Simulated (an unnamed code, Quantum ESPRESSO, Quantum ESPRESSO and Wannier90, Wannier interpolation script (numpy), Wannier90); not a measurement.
# AgPd: spin Hall conductivity from Wannier functions

Wanted: a Wannier model of AgPd with spin–orbit coupling and its spin Hall conductivity.

Program: Quantum ESPRESSO and Wannier90. Level of theory: PBE, plane waves, spinors with spin–orbit coupling; Wannier interpolation. Results are calculated unless marked as measured.

In doubt: a PseudoDojo file used here is known to give poor structures and forces, which bears on pressures, cells, forces and phonons.

## 1. Set-up

It takes space group P-6m2 (No. 187, hexagonal). Conventional cell: a = 2.814 Å, b = 2.814 Å, c = 4.679 Å, α = 90.00°, β = 90.00°, γ = 120.00°. Nearest to Ag lie 6 Ag at 2.81 Å and 6 Pd at 2.85 Å. Nearest to Pd lie 6 Pd at 2.81 Å and 6 Ag at 2.85 Å. Farther neighbours are not listed.

The cell is taken from the Materials Project. The cell comes from a database of computed structures and need not be a phase that has been made.

## 2. Self-consistent run

A spin Hall current needs spin–orbit coupling here, so the states are spinors from the start. The run fixes the density and the energy scale for the windows of the Wannier step.

The input, scf.in:

```
&control
  calculation = 'scf', prefix = 'w', outdir = './tmp', pseudo_dir = './pseudo'
/
&system
  ibrav = 0, nat = 2, ntyp = 2
  ecutwfc = 70
  occupations = 'smearing', smearing = 'fd', degauss = 0.003675
  nbnd = 55
  noncolin = .true., lspinorb = .true.
/
&electrons
  conv_thr = 1e-09, mixing_beta = 0.7, mixing_mode = 'plain', electron_maxstep = 100
/
CELL_PARAMETERS angstrom
 2.81408084 0.00000000 0.00000000
 -1.40704042 2.43706550 0.00000000
 0.00000000 0.00000000 4.67899081
ATOMIC_SPECIES
 Ag 1.0 Ag.upf
 Pd 1.0 Pd.upf
ATOMIC_POSITIONS crystal
 Ag 0.00000000 0.00000000 0.50000000
 Pd 0.66666667 0.33333333 0.00000000
K_POINTS automatic
 12 12 6 0 0 0
```

Started as:

```console
OMP_NUM_THREADS=1 mpirun -n 2 pw.x -nk 2 -in scf.in > scf.out
```

What it wrote:

```text
[excerpt: banner, timings and solver notes left out]
Program PWSCF v.7.5 starts
     bravais-lattice index     =            0
     lattice parameter (alat)  =       5.3178  a.u.
     unit-cell volume          =     216.5472 (a.u.)^3
     number of atoms/cell      =            2
     number of atomic types    =            2
     number of electrons       =        37.00
     number of Kohn-Sham states=           55
     kinetic-energy cutoff     =      70.0000  Ry
     charge density cutoff     =     280.0000  Ry
     scf convergence threshold =      1.0E-09
     mixing beta               =       0.7000
     number of iterations used =            8  plain     mixing
     Exchange-correlation= PBE
                           (   1   4   3   4   0   0   0)
     Non magnetic calculation with spin-orbit
     celldm(1)=   5.317842  celldm(2)=   0.000000  celldm(3)=   0.000000
     celldm(4)=   0.000000  celldm(5)=   0.000000  celldm(6)=   0.000000
     crystal axes: (cart. coord. in units of alat)
               a(1) = (   1.000000   0.000000   0.000000 )
               a(2) = (  -0.500000   0.866025   0.000000 )
               a(3) = (   0.000000   0.000000   1.662707 )
     reciprocal axes: (cart. coord. in units 2 pi/alat)
               b(1) = (  1.000000  0.577350 -0.000000 )
               b(2) = (  0.000000  1.154701  0.000000 )
               b(3) = (  0.000000 -0.000000  0.601429 )
     PseudoPot. # 1 for Ag read from file:
     ./pseudo/Ag.upf
     Pseudo is Norm-conserving + core correction, Zval = 19.0
     Generated using ONCVPSP code by D. R. Hamann
     PseudoPot. # 2 for Pd read from file:
     ./pseudo/Pd.upf
     Pseudo is Norm-conserving + core correction, Zval = 18.0
     Generated using ONCVPSP code by D. R. Hamann
     atomic species   valence    mass     pseudopotential
     Ag               19.00     1.00000     Ag( 1.00)
     Pd               18.00     1.00000     Pd( 1.00)
     12 Sym. Ops. (no inversion) found
   Cartesian axes
     site n.     atom                  positions (alat units)
         1        Ag     tau(   1) = (   0.0000000   0.0000000   0.8313533  )
         2        Pd     tau(   2) = (   0.5000000   0.2886751   0.0000000  )
     number of k points=    76  Fermi-Dirac smearing, width (Ry)=  0.0037
                       cart. coord. in units 2pi/alat
        k(    1) = (   0.0000000   0.0000000   0.0000000), wk =   0.0011574
        k(    2) = (   0.0000000   0.0000000   0.1002382), wk =   0.0023148
[... cut ...]
   -35.3728 -35.3717 -34.5081 -34.5079 -30.1147 -30.1137 -29.9919 -29.9914
    12.9647  13.0275  13.2366  13.2730  13.4443  13.6317  13.7259  13.8318
    13.8355  13.8533  15.4259  15.4367  15.8323  15.9394  16.4408  16.5464
    16.5787  16.6272  17.0578  17.1061  23.0294  23.0966  23.1062  23.1383
    23.1423  23.1920  28.0931  28.1427  28.1540  28.2181  28.3670  28.4367
    32.5736  32.6117  32.6735  32.7278  32.9340  32.9438  42.4278
          k = 0.3333 0.5774 0.2005 (  2154 PWs)   bands (ev):
   -73.4481 -73.4481 -65.6252 -65.6252 -40.4970 -40.4967 -35.4441 -35.4423
   -35.3749 -35.3719 -34.5075 -34.5057 -30.1141 -30.1138 -29.9916 -29.9910
    13.0622  13.1248  13.1710  13.3452  13.4869  13.6381  13.6942  13.7644
    13.8257  13.8902  15.3970  15.5785  15.7528  15.7905  16.1580  16.2375
    16.5195  16.5557  17.2865  17.2984  23.1152  23.2437  23.6953  23.7352
    24.0447  24.1193  26.5214  26.5872  26.7674  26.7688  26.9206  26.9213
    34.8804  34.9046  34.9128  34.9981  35.0703  35.1456  40.0417
          k = 0.3333 0.5774-0.3007 (  2148 PWs)   bands (ev):
   -73.4480 -73.4480 -65.6251 -65.6251 -40.4971 -40.4967 -35.4445 -35.4421
   -35.3760 -35.3720 -34.5074 -34.5045 -30.1138 -30.1138 -29.9915 -29.9908
    12.9967  13.1386  13.2935  13.3930  13.5475  13.6076  13.7105  13.7471
    13.7850  13.9254  15.3801  15.5769  15.6609  15.8463  15.8540  16.1444
    16.4793  16.5997  17.3798  17.4242  23.1733  23.3175  24.2813  24.3490
    24.8922  25.0295  25.5634  25.6114  25.8153  25.9327  26.2442  26.2889
    36.2017  36.2980  36.4396  36.5024  37.2564  37.2897  37.5660
     the Fermi energy is    18.1103 ev
!    total energy              =    -580.96980883 Ry
     estimated scf accuracy    <          5.3E-11 Ry
     smearing contrib. (-TS)   =      -0.00052037 Ry
     internal energy E=F+TS    =    -580.96928846 Ry
     The total energy is F=E-TS. E is the sum of the following terms:
     one-electron contribution =    -200.87769199 Ry
     hartree contribution      =     123.50011287 Ry
     xc contribution           =     -88.71268464 Ry
     ewald contribution        =    -414.87902470 Ry
     convergence has been achieved in  10 iterations
     XML data file, charge density, pseudopotentials, collected wavefunctions
     Called by init_run:
     Called by electrons:
     Called by c_bands:
     Called by *egterg:
     Called by h_psi:
                                        0.00s GPU  (    1415 calls)
     General routines
     Parallel routines
=------------------------------------------------------------------------------=
   JOB DONE.
=------------------------------------------------------------------------------=
=------------------------------------------------------------------------------=
   JOB DONE.
=------------------------------------------------------------------------------=
```

The job ended after 2.3 min (2 MPI ranks of Arm Neoverse V1, shared host; 4.6 min of CPU time).

This step gave:

```yaml
fermi_energy: 18.11 eV
```

The run, held to time reversal, converged; its Fermi energy lies at 18.11 eV on this program's zero.

## 3. States along a path

A path that lies mostly off the mesh serves as the test of the interpolation.

The input, bands.in:

```
&control
  calculation = 'bands', prefix = 'w', outdir = './tmp', pseudo_dir = './pseudo', verbosity = 'low'
/
&system
  ibrav = 0, nat = 2, ntyp = 2
  ecutwfc = 70
  occupations = 'smearing', smearing = 'fd', degauss = 0.003675
  nbnd = 55
  noncolin = .true., lspinorb = .true.
/
&electrons
  conv_thr = 1e-09, mixing_beta = 0.7, mixing_mode = 'plain', electron_maxstep = 100, diago_full_acc = .true.
/
CELL_PARAMETERS angstrom
 2.81408084 0.00000000 0.00000000
 -1.40704042 2.43706550 0.00000000
 0.00000000 0.00000000 4.67899081
ATOMIC_SPECIES
 Ag 1.0 Ag.upf
 Pd 1.0 Pd.upf
ATOMIC_POSITIONS crystal
 Ag 0.00000000 0.00000000 0.50000000
 Pd 0.66666667 0.33333333 0.00000000
K_POINTS crystal_b
6
 0.00000000 0.00000000 0.00000000 10
 0.50000000 -0.00000000 0.00000000 10
 0.33333333 0.33333333 0.00000000 10
 0.00000000 0.00000000 0.00000000 10
 0.00000000 0.00000000 0.50000000 10
 0.50000000 -0.00000000 0.50000000 10
```

Started as:

```console
OMP_NUM_THREADS=1 mpirun -n 2 pw.x -nk 2 -in bands.in > bands.out
```

What it wrote:

```text
[excerpt: banner, timings and solver notes left out]
[banner, memory and clock lines left out]
     bravais-lattice index     =            0
     lattice parameter (alat)  =       5.3178  a.u.
     unit-cell volume          =     216.5472 (a.u.)^3
     number of atoms/cell      =            2
     number of atomic types    =            2
     number of electrons       =        37.00
     number of Kohn-Sham states=           55
     kinetic-energy cutoff     =      70.0000  Ry
     charge density cutoff     =     280.0000  Ry
     Exchange-correlation= PBE
[...]
-73.4499 -73.4499 -65.6283 -65.6283 -40.4908 -40.4908 -35.4496 -35.4496
   -35.3488 -35.3488 -34.4974 -34.4974 -30.1169 -30.1169 -29.9611 -29.9611
    12.1850  12.1850  12.4523  12.4523  13.3377  13.3377  14.0853  14.0853
    14.6097  14.6097  15.7243  15.7243  16.1461  16.1461  16.7087  16.7087
    17.2956  17.2956  18.1949  18.1949  19.6171  19.6171  20.2799  20.2799
    24.2140  24.2140  25.1521  25.1521  33.1138  33.1138  33.3960  33.3960
    33.5677  33.5677  33.9747  33.9747  36.6958  36.6958  37.2527
     XML data file, pseudopotentials, collected wavefunctions
                                        0.00s GPU  (    1236 calls)
                                        0.00s GPU  (    1236 calls)
```

It took 66 s on 2 MPI ranks; 2.2 min of CPU time.

## 4. Non-self-consistent run

This interface needs every point of a uniform mesh, without symmetry, and many empty states for the outer window.

The input, nscf.in:

```
&control
  calculation = 'nscf', prefix = 'w', outdir = './tmp', pseudo_dir = './pseudo', verbosity = 'low'
/
&system
  ibrav = 0, nat = 2, ntyp = 2
  ecutwfc = 70
  occupations = 'smearing', smearing = 'fd', degauss = 0.003675
  nbnd = 90
  noncolin = .true., lspinorb = .true.
  nosym = .true., noinv = .true.
/
&electrons
  conv_thr = 1e-09, mixing_beta = 0.7, mixing_mode = 'plain', electron_maxstep = 100, diago_full_acc = .true.
/
CELL_PARAMETERS angstrom
 2.81408084 0.00000000 0.00000000
 -1.40704042 2.43706550 0.00000000
 0.00000000 0.00000000 4.67899081
ATOMIC_SPECIES
 Ag 1.0 Ag.upf
 Pd 1.0 Pd.upf
ATOMIC_POSITIONS crystal
 Ag 0.00000000 0.00000000 0.50000000
 Pd 0.66666667 0.33333333 0.00000000
K_POINTS crystal
108
 0.0000000000 0.0000000000 0.0000000000 0.00925926
 0.0000000000 0.0000000000 0.3333333333 0.00925926
 0.0000000000 0.0000000000 0.6666666667 0.00925926
 ... (the rest of the uniform mesh)
```

Started as:

```console
OMP_NUM_THREADS=1 mpirun -n 2 pw.x -nk 2 -in nscf.in > nscf.out
```

What it wrote:

```text
[excerpt: banner, timings and solver notes left out]
[banner, memory and clock lines left out]
     bravais-lattice index     =            0
     lattice parameter (alat)  =       5.3178  a.u.
     unit-cell volume          =     216.5472 (a.u.)^3
     number of atoms/cell      =            2
     number of atomic types    =            2
     number of electrons       =        37.00
     number of Kohn-Sham states=           90
     kinetic-energy cutoff     =      70.0000  Ry
     charge density cutoff     =     280.0000  Ry
[...]
Dense  grid:    17117 G-vectors     FFT dimensions: (  30,  30,  48)
     The potential is recalculated from file :
     ./tmp/w.save/charge-density
     Starting wfcs are   38 randomized atomic wfcs +   52 random wfcs
     Band Structure Calculation
     End of band structure calculation
     Number of k-points >= 100: set verbosity='high' to print the bands.
     the Fermi energy is    18.0788 ev
     (compare with:    18.1103 eV, computed in scf)
     XML data file, pseudopotentials, collected wavefunctions
                                        0.00s GPU  (    1914 calls)
                                        0.00s GPU  (    1914 calls)
```

It took 4.5 min on 2 MPI ranks; 9 min of CPU time.

## 5. Overlaps, projections and spin matrices

Overlaps between neighbouring points give spreads and the position operator; the spin matrices serve the spin current.

The input, pw2wan.in:

```
&inputpp
  outdir = './tmp', prefix = 'w', seedname = 'w'
  write_mmn = .true., write_amn = .true., write_spn = .true., spn_formatted = .true.
/
```

Started as:

```console
OMP_NUM_THREADS=1 mpirun -n 2 pw2wannier90.x -in pw2wan.in > pw2wannier90.out
```

What it wrote:

```text
[excerpt: banner, timings and solver notes left out]
[banner, memory and clock lines left out]
     Reading nscf_save data
     ./tmp/w.save/
     IMPORTANT: XC functional enforced from input :
     Exchange-correlation= PBE
                           (   1   4   3   4   0   0   0)
     Any further DFT definition will be discarded
     Please, verify this is what you really want
     Reading collected, re-writing distributed wavefunctions
      Spin CASE ( non-collinear )
  Wannier mode is: standalone
  -----------------
  *** Reading nnkp
  -----------------
[...]
0.000000    0.000000    0.831353  1  1  1    1.000000
[... cut ...]
  *** Compute  A projections
  Number of local k points =      108
  AMN calculated
  ---------------
  *** Compute  M
  ---------------
  Number of local k points =      108
  MMN calculated
  ------------------
  *** Compute  Spin
  ------------------
  Number of local k points =      108
  SPIN calculated
  *** Orbital terms are not computed
  *** SHC terms are not computed
  ----------------
  *** Write bands
  ----------------
  *** Plot info is not printed
  *** Parity info is not printed
  ------------
  *** Stop pp
  ------------
     Internal routines:
     Internal routines:
```

Run time: 72 s. Hardware: 2 MPI ranks; 2.4 min of CPU time.

## 6. Wannier90

The subspace is chosen for smoothness across the zone with the frozen states kept; with no localisation steps the functions are the projections of the trial orbitals on that subspace.

The input, w.win:

```
num_wann = 36
num_bands = 74
exclude_bands = 1-16
dis_win_max = 58.73
dis_froz_max = 21.11
dis_num_iter = 100
dis_conv_tol = 1e-7
dis_mix_ratio = 0.8
num_iter = 0
conv_tol = 1e-6
conv_window = 4
num_print_cycles = 50
guiding_centres = true
spinors = true
spn_formatted = true
write_u_matrices = true
begin projections
f=0.000000,0.000000,0.500000:s;p;d
f=0.666667,0.333333,0.000000:s;p;d
end projections
begin unit_cell_cart
ang
 2.81408084 0.00000000 0.00000000
 -1.40704042 2.43706550 0.00000000
 0.00000000 0.00000000 4.67899081
end unit_cell_cart
begin atoms_frac
Ag 0.00000000 0.00000000 0.50000000
Pd 0.66666667 0.33333333 0.00000000
end atoms_frac
mp_grid = 6 6 3
begin kpoints
 0.0000000000 0.0000000000 0.0000000000
 0.0000000000 0.0000000000 0.3333333333
 0.0000000000 0.0000000000 0.6666666667
 ... (the rest of the uniform mesh)
end kpoints
```

Started as:

```console
OMP_NUM_THREADS=1 mpirun -n 2 wannier90.x w > wannier90.out
```

What it wrote:

```text
[excerpt: banners, tables of k-points and intermediate centres left out]
                                    SYSTEM
                                    ------
                              Lattice Vectors (Ang)
                    a_1     2.814081   0.000000   0.000000
                    a_2    -1.407040   2.437066   0.000000
                    a_3     0.000000   0.000000   4.678991
                   Unit Cell Volume:      32.08898  (Ang^3)
                        Reciprocal-Space Vectors (Ang^-1)
                    b_1     2.232766   1.289088  -0.000000
                    b_2     0.000000   2.578177   0.000000
                    b_3     0.000000  -0.000000   1.342851
 *----------------------------------------------------------------------------*
 |   Site       Fractional Coordinate          Cartesian Coordinate (Ang)     |
 +----------------------------------------------------------------------------+
 | ag   1   0.00000   0.00000   0.50000   |    0.00000   0.00000   2.33950    |
 | pd   1   0.66667   0.33333   0.00000   |    1.40704   0.81236   0.00000    |
 *----------------------------------------------------------------------------*
                                ------------
                                K-POINT GRID
                                ------------
             Grid size =  6 x  6 x  3      Total points =  108
 *---------------------------------- MAIN ------------------------------------*
 |  Number of Wannier Functions               :                36             |
 |  Number of Objective Wannier Functions     :                36             |
 |  Number of input Bloch states              :                74             |
[... cut ...]
  WF centre and spread    4  ( -0.000001,  0.000000,  2.339495 )     1.94759113
  WF centre and spread    5  (  0.000001, -0.029055,  2.339495 )     1.94353714
  WF centre and spread    6  (  0.000001, -0.029055,  2.339495 )     1.94353714
  WF centre and spread    7  (  0.000000,  0.030521,  2.339495 )     1.94362309
  WF centre and spread    8  (  0.000000,  0.030521,  2.339495 )     1.94362309
  WF centre and spread    9  (  0.000000, -0.000000,  2.339495 )     0.64776847
  WF centre and spread   10  (  0.000000, -0.000000,  2.339495 )     0.64776847
  WF centre and spread   11  (  0.000000, -0.001559,  2.339495 )     0.65929349
  WF centre and spread   12  (  0.000000, -0.001559,  2.339495 )     0.65929349
  WF centre and spread   13  (  0.000000,  0.001574,  2.339495 )     0.65929370
  WF centre and spread   14  (  0.000000,  0.001574,  2.339495 )     0.65929370
  WF centre and spread   15  (  0.000000,  0.001096,  2.339495 )     0.65584114
  WF centre and spread   16  (  0.000000,  0.001096,  2.339495 )     0.65584114
  WF centre and spread   17  (  0.000000, -0.001094,  2.339495 )     0.65584115
  WF centre and spread   18  (  0.000000, -0.001094,  2.339495 )     0.65584115
  WF centre and spread   19  (  1.407038,  0.812357, -0.000000 )     1.96538360
  WF centre and spread   20  (  1.407038,  0.812357, -0.000000 )     1.96538360
  WF centre and spread   21  (  1.407047,  0.812352,  0.000000 )     2.07155883
  WF centre and spread   22  (  1.407047,  0.812352,  0.000000 )     2.07155883
  WF centre and spread   23  (  1.407045,  0.845211, -0.000000 )     2.08381968
  WF centre and spread   24  (  1.407045,  0.845211, -0.000000 )     2.08381968
  WF centre and spread   25  (  1.407044,  0.777636,  0.000000 )     2.08399816
  WF centre and spread   26  (  1.407044,  0.777636, -0.000000 )     2.08399816
  WF centre and spread   27  (  1.407040,  0.812355, -0.000000 )     0.70911558
  WF centre and spread   28  (  1.407040,  0.812355, -0.000000 )     0.70911558
  WF centre and spread   29  (  1.407034,  0.817397,  0.000000 )     0.72930479
  WF centre and spread   30  (  1.407034,  0.817397,  0.000000 )     0.72930479
  WF centre and spread   31  (  1.407041,  0.807264,  0.000000 )     0.72930419
  WF centre and spread   32  (  1.407041,  0.807264, -0.000000 )     0.72930419
  WF centre and spread   33  (  1.407037,  0.812004,  0.000000 )     0.71252942
  WF centre and spread   34  (  1.407037,  0.812004,  0.000000 )     0.71252942
  WF centre and spread   35  (  1.407035,  0.812711, -0.000000 )     0.71253008
  WF centre and spread   36  (  1.407035,  0.812711,  0.000000 )     0.71253008
  Sum of centres and spreads ( 25.326720, 14.621539, 42.110917 )    45.51560016
         Spreads (Ang^2)       Omega I      =    26.067041951
        ================       Omega D      =     0.012731097
                               Omega OD     =    19.435827151
    Final Spread (Ang^2)       Omega Total  =    45.515600199
 Writing checkpoint file w.chk... done
 *---------------------------------------------------------------------------*
 |                               PLOTTING                                    |
 *---------------------------------------------------------------------------*
 *===========================================================================*
 *===========================================================================*
 All done: wannier90 exiting
```

Hardware: 2 MPI ranks.

This step gave:

| Item | Value |
| --- | --- |
| gauge-invariant spread | 26.07 Å² |
| diagonal spread | 0.01273 Å² |
| off-diagonal spread | 19.44 Å² |
| total spread | 45.52 Å² |

[end of part 1 of 3]

[Logs and program files are shortened in this print: banners, set-up blocks, solver, clock and traceback lines can be left out without a mark of their own.]

[Logs are printed without paths, hosts, clocks, repeated set-up lines and the standing remarks that a program may print on its own settings, such as how far it seeks lower states.]

[Hosts, paths, dates, database ids (printed as entryN), source tags and the programs' standing remarks are cut or masked in the printed files.]

[Where a cell is said to come from a database of computed structures, the database is the Materials Project.]

[Lattice constants of own cells that a recipe calls measured were typed without a cited source.]
